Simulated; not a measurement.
# λ, α²F and ρ(T) of TiSe2 (P-3m1)

The plan: relax TiSe2 (P-3m1), check its phonons, and, if the lattice is stable, compute its Eliashberg function and ρ(T).

Calculated with an electronic-structure code; DFT PBE, scalar-relativistic, plane waves, PAW.

### 1. The structure

Symmetry: P-3m1, No. 164, trigonal system. Conventional cell: a = 3.536 Å, b = 3.536 Å, c = 6.004 Å, α = 90.00°, β = 90.00°, γ = 120.00°. Nearest to Ti lie 6 Se at 2.55 Å. Nearest to Se lie 3 Ti at 2.55 Å. Farther neighbours and most contacts between anions are not listed.

### 2. Relaxation

Lattice constant and positions set the bands and the force constants, so the cell is relaxed first.

Contents of input.yaml:

```yaml
crystal:
  lattice:
    - [3.536, 0.0, 0.0]
    - [-1.768, 3.0622658278, 0.0]
    - [0.0, 0.0, 6.004]
  atoms:
    - { symbol: Ti, position: [0.0, 0.0, 0.0] }
    - { symbol: Se, position: [0.3333333333, 0.6666666667, 0.2552] }
    - { symbol: Se, position: [0.6666666667, 0.3333333333, 0.7448] }
kpoints:
  mp_grid: { grid: [9, 9, 6] }
hamiltonian:
  xc: pbe
scf:
  occupations: { method: gaussian, width: 0.1 }
output:
  forces: true
  stress: true
  eigenvalues: true
  write_density: true
  write_potential: true
  elf: true
  volumetric_format: npy
relax:
  adjacent_minimum: "off"
  f_tol: 0.005
  max_steps: 80
  cell: { stress_tol: 0.05 }
```

Started as:

```sh
$ dft run input.yaml --threads 4 --pin off --max-ram 10240MiB --backend cpu --events-out ev --progress --plain --runs-dir out
```

Numbers of over 12 decimals in the logs are rounded to 6 here.

The program printed:

```text
Engine: dft, aarch64-unknown-linux-gnu
Pseudopotentials: kind: paw
Pseudopotential: Ti, paw, valence charge 12, recommended cutoff 420 eV (normal), Ti.paw
Pseudopotential: Se, paw, valence charge 16, recommended cutoff 420 eV (normal), Se.paw
Functional definition: PBE
  parameter kappa = 0.804
  parameter beta = 0.066725
  exchange = pbe_x(kappa = kappa, mu = beta*pi^2/3)
  correlation = pbe_c(beta = beta)
Crystal: 3 atoms, lattice volume = 65.012 Å³
Basis set: ecut = 420 eV, 1287 PW (Γ), exchange–correlation on 48×48×90 points (8 copies of the dense FFT grid, shifted against one another)
Bands: 27, of which v1, the nominal top of the filled ones, is band 22 counted from 1 (21 counted from 0)
Symmetry: 12 space group operations
Space group: P-3m1 (ITA 164), of the structure as read, at distance tolerance 4.0e-5 Å
k-points: 62 of 486
Non-local potential: Ti, projectors of the file, l = 0: 3, l = 1: 2, l = 2: 3, l = 3: 1
Non-local potential: Se, projectors of the file, l = 0: 2, l = 1: 2, l = 2: 3, l = 3: 1
PAW form: soft (Blöchl's): semilocal exchange-correlation on the pseudo side does not see the compensation charge
PAW one-centre angular grid: Ti, 590 points (default); XC on 64 Gauss nodes
PAW one-centre angular grid: Se, 590 points (default); XC on 64 Gauss nodes
Initial density: superposition of atomic densities (neutral atoms: chi_scale 0, normalization atom), corrected by the library's trained network
Initial wavefunctions: pseudopotential atomic-orbital guess
Functional: x = pbe(κ = 0.804, μ = 0.219515), c = pbe(β = 0.066725)
SCF iter   1: F=—  HF=-13441.175726 eV  |F-HF|=—  |Δ(HF+E_count)|=         —  Δρ=2.52e-3  dr2=8.91e-3  ethr=1.77e-3  ⟨swp⟩=5.3  Hψ=6212  notcnv=0
preconditioner: auto → LDOS  [insulator: Δε(μ)=0.106 eV  Ē_g=7.189 eV  σ=0.100 eV  W_gap=0.51  n_scr=22 (ndim 8)  ℏωp=18.4 eV  f_vac=0.032  D(μ)=0.74/eV (n_scr^D=2)  ε∞_Penn≈7.6  β→1.0]
SCF iter   2: F=—  HF=-13441.179539 eV  |F-HF|=—  |Δ(HF+E_count)|=   3.81e-3  Δρ=4.92e-3  dr2=3.49e-2  ethr=2.02e-5  ⟨swp⟩=2.0  Hψ=2752  notcnv=0  defer=32
SCF iter   3: F=—  HF=-13441.175807 eV  |F-HF|=—  |Δ(HF+E_count)|=   3.73e-3  Δρ=4.81e-4  dr2=2.67e-4  ethr=2.02e-5  ⟨swp⟩=2.0  Hψ=2280  notcnv=0  defer=33
SCF iter   4: F=—  HF=-13441.175774 eV  |F-HF|=—  |Δ(HF+E_count)|=   3.34e-5  Δρ=3.65e-5  dr2=1.11e-6  ethr=6.06e-7  ⟨swp⟩=2.3  Hψ=2162  notcnv=0  defer=33
SCF iter   5: F=—  HF=-13441.175773 eV  |F-HF|=—  |Δ(HF+E_count)|=   1.18e-6  Δρ=1.46e-5  dr2=1.97e-7  ethr=2.53e-9  ⟨swp⟩=2.0  Hψ=2941  notcnv=0  defer=32
SCF iter   6: F=-13441.175772 eV  HF=-13441.175772 eV  |F-HF|=8.93e-9  |Δ(HF+E_count)|=   9.78e-8  Δρ=3.13e-6  dr2=8.34e-9  ethr=2.27e-10  ⟨swp⟩=9.9  Hψ=11394  notcnv=0
SCF 1 converged in 6 iterations: F = -13441.175772 eV  dr2 = 8.34e-9
  Residual-converged pass: ⟨swp⟩=1.0  Hψ=1923  notcnv=0  max |occ|·‖R‖ = 7.1e-9 eV (tolerance 1.0e-8 eV)  dr2=8.34e-9  dr2_onsite=7.73e-9  max |Δocc| = 3.4e-11
  greatest PAW one-centre occupation: 1.000 electrons in one spin orbital (limit 2), on the Se atom at site 2 (counted from 0), in its partial waves of l = 2
relax step   1: F+E_penalty+E_count = -13441.17577244 eV  Δ(F+E_penalty+E_count) = +0.000e0 eV  max|allowed force component| = 7.107e-2 eV/Å  Δτ_max = 0.0000 Å  P = +1.457 GPa  Ω = 65.012 Å³  (6 SCF iters, dr2 threshold 1.00e-7 eV, accepted)
Crystal: 3 atoms, lattice volume = 68.974 Å³
Basis set: ecut = 420 eV, 1299 PW (Γ), exchange–correlation on 48×48×90 points (8 copies of the dense FFT grid, shifted against one another)
Initial density: handed on by an earlier stage of this run
Initial wavefunctions: those handed on with the density
iter 1 solved again at ethr=6.34e-4 eV; its pass at ethr=3.10e-3 eV (dr2=2.79e-1 eV) is discarded
SCF iter   1: F=—  HF=-13441.232705 eV  |F-HF|=—  |Δ(HF+E_count)|=         —  Δρ=1.17e-2  dr2=2.78e-1  ethr=6.34e-4  ⟨swp⟩=1.0  Hψ=8362  notcnv=0
preconditioner: auto → LDOS  [metal: Δε(μ)=0.081 eV  Ē_g=7.139 eV  σ=0.100 eV  W_gap=0.43  n_scr=22 (ndim 8)  ℏωp=17.9 eV  f_vac=0.087  D(μ)=0.60/eV (n_scr^D=2)  β→1.0]
SCF iter   2: F=—  HF=-13441.412612 eV  |F-HF|=—  |Δ(HF+E_count)|=   1.80e-1  Δρ=3.49e-2  dr2=2.22e0  ethr=6.32e-4  ⟨swp⟩=4.0  Hψ=3790  notcnv=0  recentre
SCF iter   3: F=—  HF=-13441.200264 eV  |F-HF|=—  |Δ(HF+E_count)|=   2.12e-1  Δρ=5.71e-3  dr2=5.16e-2  ethr=6.32e-4  ⟨swp⟩=3.0  Hψ=2809  notcnv=0  defer=12
SCF iter   4: F=—  HF=-13441.194541 eV  |F-HF|=—  |Δ(HF+E_count)|=   5.72e-3  Δρ=9.24e-4  dr2=7.30e-4  ethr=1.17e-4  ⟨swp⟩=1.9  Hψ=2008  notcnv=0  defer=14
SCF iter   5: F=—  HF=-13441.194591 eV  |F-HF|=—  |Δ(HF+E_count)|=   5.06e-5  Δρ=3.74e-4  dr2=1.55e-4  ethr=1.66e-6  ⟨swp⟩=2.0  Hψ=2695  notcnv=0  defer=14
SCF iter   6: F=—  HF=-13441.194565 eV  |F-HF|=—  |Δ(HF+E_count)|=   2.65e-5  Δρ=1.66e-4  dr2=3.42e-5  ethr=3.52e-7  ⟨swp⟩=2.1  Hψ=2224  notcnv=0  defer=14
SCF iter   7: F=-13441.194562 eV  HF=-13441.194562 eV  |F-HF|=1.18e-8  |Δ(HF+E_count)|=   2.94e-6  Δρ=1.06e-5  dr2=5.19e-8  ethr=6.82e-10  ⟨swp⟩=10.1  Hψ=13300  notcnv=0
SCF 2 converged in 7 iterations: F = -13441.194562 eV  dr2 = 5.19e-8
relax step   2: F+E_penalty+E_count = -13441.19456193 eV  Δ(F+E_penalty+E_count) = -1.879e-2 eV  max|allowed force component| = 9.683e-2 eV/Å  Δτ_max = 0.0701 Å  P = +0.165 GPa  Ω = 68.974 Å³  energy of the carried Pulay correction = -3.014e-4 eV  (7 SCF iters, dr2 threshold 3.00e-7 eV, accepted)
Crystal: 3 atoms, lattice volume = 70.116 Å³
Basis set: ecut = 420 eV, 1335 PW (Γ), exchange–correlation on 48×48×90 points (8 copies of the dense FFT grid, shifted against one another)
iter 1 solved again at ethr=1.51e-5 eV; its pass at ethr=3.10e-3 eV (dr2=6.62e-3 eV) is discarded
SCF iter   1: F=—  HF=-13441.203380 eV  |F-HF|=—  |Δ(HF+E_count)|=         —  Δρ=2.56e-3  dr2=6.28e-3  ethr=1.51e-5  ⟨swp⟩=2.0  Hψ=9230  notcnv=0
preconditioner: auto → LDOS  [metal: Δε(μ)=0.081 eV  Ē_g=7.018 eV  σ=0.100 eV  W_gap=0.43  n_scr=22 (ndim 8)  ℏωp=17.7 eV  f_vac=0.104  D(μ)=0.63/eV (n_scr^D=2)  β→1.0]
SCF iter   2: F=—  HF=-13441.205692 eV  |F-HF|=—  |Δ(HF+E_count)|=   2.31e-3  Δρ=3.20e-3  dr2=2.41e-2  ethr=1.43e-5  ⟨swp⟩=3.2  Hψ=3900  notcnv=0  recentre
SCF iter   3: F=—  HF=-13441.202772 eV  |F-HF|=—  |Δ(HF+E_count)|=   2.92e-3  Δρ=1.18e-3  dr2=1.83e-3  ethr=1.43e-5  ⟨swp⟩=2.0  Hψ=2261  notcnv=0
SCF iter   4: F=—  HF=-13441.202653 eV  |F-HF|=—  |Δ(HF+E_count)|=   1.19e-4  Δρ=2.02e-4  dr2=2.14e-5  ethr=4.16e-6  ⟨swp⟩=2.0  Hψ=1924  notcnv=0
SCF iter   5: F=—  HF=-13441.202650 eV  |F-HF|=—  |Δ(HF+E_count)|=   3.36e-6  Δρ=4.97e-5  dr2=9.99e-7  ethr=4.86e-8  ⟨swp⟩=2.2  Hψ=2864  notcnv=0
SCF iter   6: F=-13441.202650 eV  HF=-13441.202651 eV  |F-HF|=1.52e-8  |Δ(HF+E_count)|=   9.77e-7  Δρ=7.17e-6  dr2=3.65e-8  ethr=6.82e-10  ⟨swp⟩=10.5  Hψ=14455  notcnv=0
SCF 3 converged in 6 iterations: F = -13441.202650 eV  dr2 = 3.65e-8
  Residual-converged pass: ⟨swp⟩=1.0  Hψ=1922  notcnv=0  max |occ|·‖R‖ = 7.0e-9 eV (tolerance 1.0e-8 eV)  dr2=3.65e-8  dr2_onsite=1.28e-8  max |Δocc| = 3.0e-11
relax step   3: F+E_penalty+E_count = -13441.20265049 eV  Δ(F+E_penalty+E_count) = -8.089e-3 eV  max|allowed force component| = 7.847e-2 eV/Å  Δτ_max = 0.0171 Å  P = -0.215 GPa  Ω = 70.116 Å³  energy of the carried Pulay correction = -3.850e-4 eV  (6 SCF iters, dr2 threshold 3.00e-7 eV, accepted)
[... from here on, the SCF cycles and remarks between the steps are left out ...]
relax step   4: F+E_penalty+E_count = -13441.20424176 eV  Δ(F+E_penalty+E_count) = -1.591e-3 eV  max|allowed force component| = 1.164e-3 eV/Å  Δτ_max = 0.0258 Å  P = +0.094 GPa  Ω = 71.030 Å³  energy of the carried Pulay correction = -4.509e-4 eV  (6 SCF iters, dr2 threshold 3.00e-7 eV, accepted)
relax step   5: F+E_penalty+E_count = -13441.20436790 eV  Δ(F+E_penalty+E_count) = -1.261e-4 eV  max|allowed force component| = 5.094e-3 eV/Å  Δτ_max = 0.0088 Å  P = +0.049 GPa  Ω = 71.496 Å³  energy of the carried Pulay correction = -4.841e-4 eV  (6 SCF iters, dr2 threshold 2.63e-8 eV, accepted)
relax step   6: F+E_penalty+E_count = -13441.20437076 eV  Δ(F+E_penalty+E_count) = -2.862e-6 eV  max|allowed force component| = 8.658e-4 eV/Å  Δτ_max = 0.0016 Å  P = -0.003 GPa  Ω = 71.623 Å³  energy of the carried Pulay correction = -4.931e-4 eV  (6 SCF iters, dr2 threshold 6.91e-9 eV, accepted)
relax step   7: F+E_penalty+E_count = -13441.20586576 eV  Δ(F+E_penalty+E_count) = -1.495e-3 eV  max|allowed force component| = 1.215e-3 eV/Å  Δτ_max = 0.0000 Å  P = +0.041 GPa  Ω = 71.623 Å³  stress off target by 1.06e-1 GPa  SCF on the basis re-selected at this cell (its energy is not comparable with the rows above)  (8 SCF iters)
relax step   8: F+E_penalty+E_count = -13441.20617796 eV  Δ(F+E_penalty+E_count) = -3.122e-4 eV  max|allowed force component| = 4.923e-4 eV/Å  Δτ_max = 0.0137 Å  P = +0.019 GPa  Ω = 72.333 Å³  energy of the carried Pulay correction = -5.433e-5 eV  (6 SCF iters, dr2 threshold 2.82e-8 eV, accepted)
relax step   9: F+E_penalty+E_count = -13441.20624733 eV  Δ(F+E_penalty+E_count) = -6.937e-5 eV  max|allowed force component| = 1.706e-3 eV/Å  Δτ_max = 0.0113 Å  P = +0.014 GPa  Ω = 72.922 Å³  energy of the carried Pulay correction = -1.050e-4 eV  (7 SCF iters, dr2 threshold 7.73e-9 eV, accepted)
relax step  10: F+E_penalty+E_count = -13441.20623860 eV  Δ(F+E_penalty+E_count) = +8.729e-6 eV  max|allowed force component| = 4.142e-4 eV/Å  Δτ_max = 0.0034 Å  P = +0.002 GPa  Ω = 73.109 Å³  energy of the carried Pulay correction = -1.223e-4 eV  (7 SCF iters, accepted)
iter 1 solved again at ethr=8.75e-8 eV; its pass at ethr=3.10e-3 eV (dr2=3.85e-5 eV) is discarded
SCF iter   1: F=—  HF=-13441.200938 eV  |F-HF|=—  |Δ(HF+E_count)|=         —  Δρ=5.24e-4  dr2=5.93e-6  ethr=8.75e-8  ⟨swp⟩=3.4  Hψ=10353  notcnv=0
preconditioner: auto → LDOS  [metal: Δε(μ)=0.061 eV  Ē_g=7.003 eV  σ=0.100 eV  W_gap=0.33  n_scr=22 (ndim 8)  ℏωp=17.4 eV  f_vac=0.152  D(μ)=0.69/eV (n_scr^D=2)  β→1.0]
SCF iter   2: F=—  HF=-13441.206342 eV  |F-HF|=—  |Δ(HF+E_count)|=   5.40e-3  Δρ=5.96e-5  dr2=1.24e-5  ethr=1.35e-8  ⟨swp⟩=3.0  Hψ=2364  notcnv=0
SCF iter   3: F=—  HF=-13441.206342 eV  |F-HF|=—  |Δ(HF+E_count)|=   3.29e-7  Δρ=5.91e-5  dr2=6.46e-6  ethr=1.35e-8  ⟨swp⟩=2.0  Hψ=2050  notcnv=0
SCF iter   4: F=—  HF=-13441.206341 eV  |F-HF|=—  |Δ(HF+E_count)|=   8.32e-7  Δρ=1.34e-5  dr2=4.45e-7  ethr=1.35e-8  ⟨swp⟩=1.0  Hψ=1676  notcnv=0
SCF iter   5: F=—  HF=-13441.206340 eV  |F-HF|=—  |Δ(HF+E_count)|=   1.45e-6  Δρ=4.96e-6  dr2=3.26e-8  ethr=1.01e-9  ⟨swp⟩=2.0  Hψ=2060  notcnv=0
SCF iter   6: F=—  HF=-13441.206340 eV  |F-HF|=—  |Δ(HF+E_count)|=   9.40e-8  Δρ=9.87e-7  dr2=1.16e-9  ethr=7.42e-11  ⟨swp⟩=2.0  Hψ=1868  notcnv=0
SCF iter   7: F=—  HF=-13441.206340 eV  |F-HF|=—  |Δ(HF+E_count)|=   4.34e-9  Δρ=1.90e-7  dr2=5.10e-11  ethr=2.63e-12  ⟨swp⟩=2.0  Hψ=2158  notcnv=0
SCF iter   8: F=-13441.206340 eV  HF=-13441.206340 eV  |F-HF|=3.64e-12  |Δ(HF+E_count)|=  4.18e-11  Δρ=1.19e-8  dr2=2.18e-13  ethr=1.00e-12  ⟨swp⟩=6.2  Hψ=6841  notcnv=0
SCF 11 converged in 8 iterations: F = -13441.206340 eV  dr2 = 2.18e-13
relax step  11: F+E_penalty+E_count = -13441.20633973 eV  Δ(F+E_penalty+E_count) = -1.011e-4 eV  max|allowed force component| = 3.749e-4 eV/Å  Δτ_max = 0.0000 Å  P = -0.002 GPa  Ω = 73.109 Å³  stress off target by 3.06e-3 GPa  SCF on the basis re-selected at this cell (its energy is not comparable with the rows above)  (8 SCF iters)
basis re-selected at this cell: Δ(F+E_penalty+E_count) = -1.011e-4 eV, ΔP = -0.004 GPa vs the last step (what re-selecting the basis moved, of the pressure what is left beyond the Pulay correction that the steps carried, after the strain that the cell walked since its last selection, with what the two solves' SCF thresholds leave and, on support functions, any second-order correction that the steps lacked; it is no m [...]
SCF converged after 8 iterations
Free energy (F): -13441.206340 eV
Harris-Foulkes:  -13441.206340 eV  (|F-HF|=3.64e-12)
Internal energy: -13441.202866 eV  (E = F + TS)
E sigma→0 (E₀):  -13441.204603 eV
Entropy (-TS):   -0.003474 eV (-1.158 meV/atom)
Fermi energy:    7.912688 eV
--- Per-component energies (eV) ---
  E_band       = -993.957731
  E_kinetic    = 508.379975
  E_local      = -6634.590145  (includes V_loc(G=0)·N_el)
  E_nonlocal   = -1185.221417
  E_hartree    = 3183.615826
  E_xc         = -306.502225
  E_vxc        = -319.061836  (∫ρ·V_xc dr)
  E_paw        = -4868.833595  (= ΣΔE_a)
  E_vpaw       = 269.305147  (= ΣTr[D̂ρ^β])
  E_aug_tail   = -0.001091  (compensation charges beyond the density's cutoff)
  E_ewald      = -4138.050194
  E_smearing   = -0.003474  (= −TS)
  E_closure    = -0.000000  (closes the sum)
  Σ components = -13441.206340   (vs F -13441.206340, Δ=0.00e0)
--- Forces (eV/Å), atoms counted from 1 ---
  atom   1  Ti     0.00000000    -0.00000000     0.00000000
  atom   2  Se     0.00000000     0.00000000     0.00037491
  atom   3  Se    -0.00000000    -0.00000000    -0.00037491
  max |Σ_I F_I| component: 1.08e-19 eV/Å
--- Stress (GPa, compression-positive) ---
       -0.003057       0.000000       0.000000
        0.000000      -0.003057       0.000000
        0.000000       0.000000       0.001020
  P = ⅓ Tr σ = -0.0017 GPa (-0.017 kbar)
--- Band table (eV; the first three rows and the last of 62) ---
  k-point 0: bands = [... 18 lower, 5.7602, 7.3671, 8.4104, 8.4104, 8.4331, 8.4331, 8.6050, 11.3791, ... 1 higher]
  k-point 1: bands = [... 18 lower, 5.7630, 6.9606, 8.4089, 8.4089, 8.4208, 8.4208, 8.7702, 11.4006, ... 1 higher]
  k-point 2: bands = [... 18 lower, 5.7688, 6.2587, 8.3935, 8.3935, 8.4088, 8.4088, 8.9462, 11.4434, ... 1 higher]
  k-point 61: bands = [... 18 lower, 4.0966, 5.1848, 5.7812, 5.7812, 9.0670, 9.2934, 9.2934, 11.0549, ... 1 higher]
--- Relaxed structure (9 steps of the walk, 9 accepted, 2 SCFs on fresh bases) ---
  F+E_penalty+E_count = -13441.20633973 eV   max|allowed force component| = 3.749e-4 eV/Å   (the final SCF, on the basis selected at the relaxed cell)
  cell:  # Å, volume = 73.1088 Å³
    - [3.542703, 0, 5.5385722401041854e-17]
    - [-1.771352, 3.068071, -1.3846430600260477e-17]
    - [9.404295172366113e-17, 2.7147861746521338e-17, 6.72619681688]
  atoms:
    - { symbol: Ti, position: [0, 0, 9.63093202296695e-19] }
    - { symbol: Se, position: [0.333333, 0.666667, 0.229906] }
    - { symbol: Se, position: [0.666667, 0.333333, 0.770094] }
```

It took 17 s on 4 threads of Arm Neoverse V2, shared host; peak memory 0.46 GiB; 62 s of CPU time.

Step by step:

```tsv
step	energy less that of the first step (eV)	largest force component (eV/Å)	pressure (GPa)	volume (Å³)
1	0.0000	0.0711	1.46	65.01
2	-0.0188	0.0968	0.16	68.97
3	-0.0269	0.0785	-0.22	70.12
4	-0.0285	0.0012	0.09	71.03
5	-0.0286	0.0051	0.05	71.50
6	-0.0286	0.0009	0.00	71.62
7*	-0.0301	0.0012	0.04	71.62
8	-0.0304	0.0005	0.02	72.33
9	-0.0305	0.0017	0.01	72.92
10	-0.0305	0.0004	0.00	73.11
11*	-0.0306	0.0004	0.00	73.11
```

Relaxation steps marked * repeat the geometry before them on a plane-wave basis chosen anew for their cell, so energy and pressure can jump there.

The run keeps the 12 symmetry operations that it works with, so distortions that break them were not tested.

```tsv
cell as run	before	after	change
a (Å)	3.536	3.543	+0.2 %
b (Å)	3.536	3.543	+0.2 %
c (Å)	6.004	6.726	+12.0 %
volume (Å³/atom)	21.67	24.37	+12.5 %
```

The atoms that moved most (Å, as changes of fractional coordinates times the final cell):

```tsv
atom	dx	dy	dz	length
Se2	0.000	0.000	-0.170	0.170
Se3	0.000	0.000	0.170	0.170
```

Final coordinates:

```cif
data_structure
_symmetry_space_group_name_H-M 'P 1'
_symmetry_Int_Tables_number 1
_cell_length_a 3.5427
_cell_length_b 3.5427
_cell_length_c 6.7262
_cell_angle_alpha 90.000
_cell_angle_beta 90.000
_cell_angle_gamma 120.000
_cell_volume 73.11
loop_
_atom_site_label
_atom_site_type_symbol
_atom_site_fract_x
_atom_site_fract_y
_atom_site_fract_z
_atom_site_occupancy
Ti1 Ti 0.00000 0.00000 0.00000 1
Se2 Se 0.33333 0.66667 0.22991 1
Se3 Se 0.66667 0.33333 0.77009 1
```

This step gave:

```
pressure          : -0.001698 GPa
volume per atom   : 24.37 Å³
metallic on mesh  : yes
gap on the k-mesh : 0 eV
```

ELF in the ac plane at fractional y = 0.333, with atoms of Se within 0.2 Å of it. It is the smooth field of the valence electrons, not physical close to the nuclei.

Ten even steps from '0' (0.01) to '9' (0.87), each cell a mean:
```
10000136666642
20001467878775
52114688878887
73225888655788
74236887422688
74126897422688
73125898656898
62014799999998
41003689999998
20001478999986
00000135777642
00000001232100
01110000000000
23442100000000
56775310000012
78887530000014
78888641000025
88988741000136
88988752000136
78888752000136
67776541000135
34443321100122
11111111111111
00000012333321
```
Columns run along a (3.5 Å), rows up along c (6.7 Å). Atoms in or near the plane, at fractional coordinates: Se at (0.67, 0.77).

Electrostatic potential energy in the ac plane at fractional y = 0.333, with atoms of Se within 0.2 Å of it. With pseudopotentials it is smooth inside the atoms' cores, unlike the true potential.

Ten even steps from '0' (-11 eV) to '9' (13 eV), each cell a mean:
```
65456778877877
76666776544677
77777752000146
78887620122004
78888500354203
78998501455203
89998610243104
89999851000037
99999985323578
99999998877899
99999999999999
99999999999999
99999999999999
99999999999999
99999999999999
88888999999999
87677899999998
76557889999998
75556789999998
76567789999988
76667789999988
76666788999988
65556788999887
65445678888887
```
Columns run along a (3.5 Å; values clipped at the 3rd and 97th percentile), rows up along c (6.7 Å). Atoms in or near the plane, at fractional coordinates: Se at (0.67, 0.77).

Valence density in the ac plane at fractional y = 0.333, with atoms of Se within 0.2 Å of it. It is the smooth field of the valence electrons, not physical close to the nuclei.

Values in e/Å³, 24 rows by 14 columns, each cell a mean:
```
 0  0  0  0  0  0  0  0  0  0  0  0  0  0
 0  0  0  0  0  0  0  0  0  1  1  0  0  0
 0  0  0  0  0  0  0  1  1  2  1  1  1  0
 0  0  0  0  0  0  1  2  5  8  7  3  1  1
 0  0  0  0  0  0  1  4 15 28 22  7  2  1
 0  0  0  0  0  0  1  5 18 35 27  8  2  1
 0  0  0  0  0  0  1  2  8 14 11  4  1  1
 0  0  0  0  0  0  0  1  2  2  2  1  1  0
 0  0  0  0  0  0  0  0  1  1  1  0  0  0
 0  0  0  0  0  0  0  0  0  0  0  0  0  0
 0  0  0  0  0  0  0  0  0  0  0  0  0  0
 0  0  0  0  0  0  0  0  0  0  0  0  0  0
 0  0  0  0  0  0  0  0  0  0  0  0  0  0
 0  0  0  0  0  0  0  0  0  0  0  0  0  0
 0  0  0  0  0  0  0  0  0  0  0  0  0  0
 0  0  0  0  0  0  0  0  0  0  0  0  0  0
 0  0  0  0  0  0  0  0  0  0  0  0  0  0
 0  0  0  0  0  0  0  0  0  0  0  0  0  0
 0  0  1  1  0  0  0  0  0  0  0  0  0  0
 0  0  1  0  0  0  0  0  0  0  0  0  0  0
 0  0  0  0  0  0  0  0  0  0  0  0  0  0
 0  0  0  0  0  0  0  0  0  0  0  0  0  0
 0  0  0  0  0  0  0  0  0  0  0  0  0  0
 0  0  0  0  0  0  0  0  0  0  0  0  0  0
```
Columns run along a (3.5 Å), rows up along c (6.7 Å). Atoms in or near the plane, at fractional coordinates: Se at (0.67, 0.77).

The largest force is now 3.7e-4 eV/Å and the largest stress component 0.0031 GPa.

(Part 1 of 5 ends here.)

[Logs are printed without paths, hosts, clocks, repeated set-up lines and the standing remarks that a program may print on its own settings, such as how far it seeks lower states.]

[Hosts, paths, dates, database ids (printed as entryN), source tags and the programs' standing remarks are cut or masked in the printed files.]
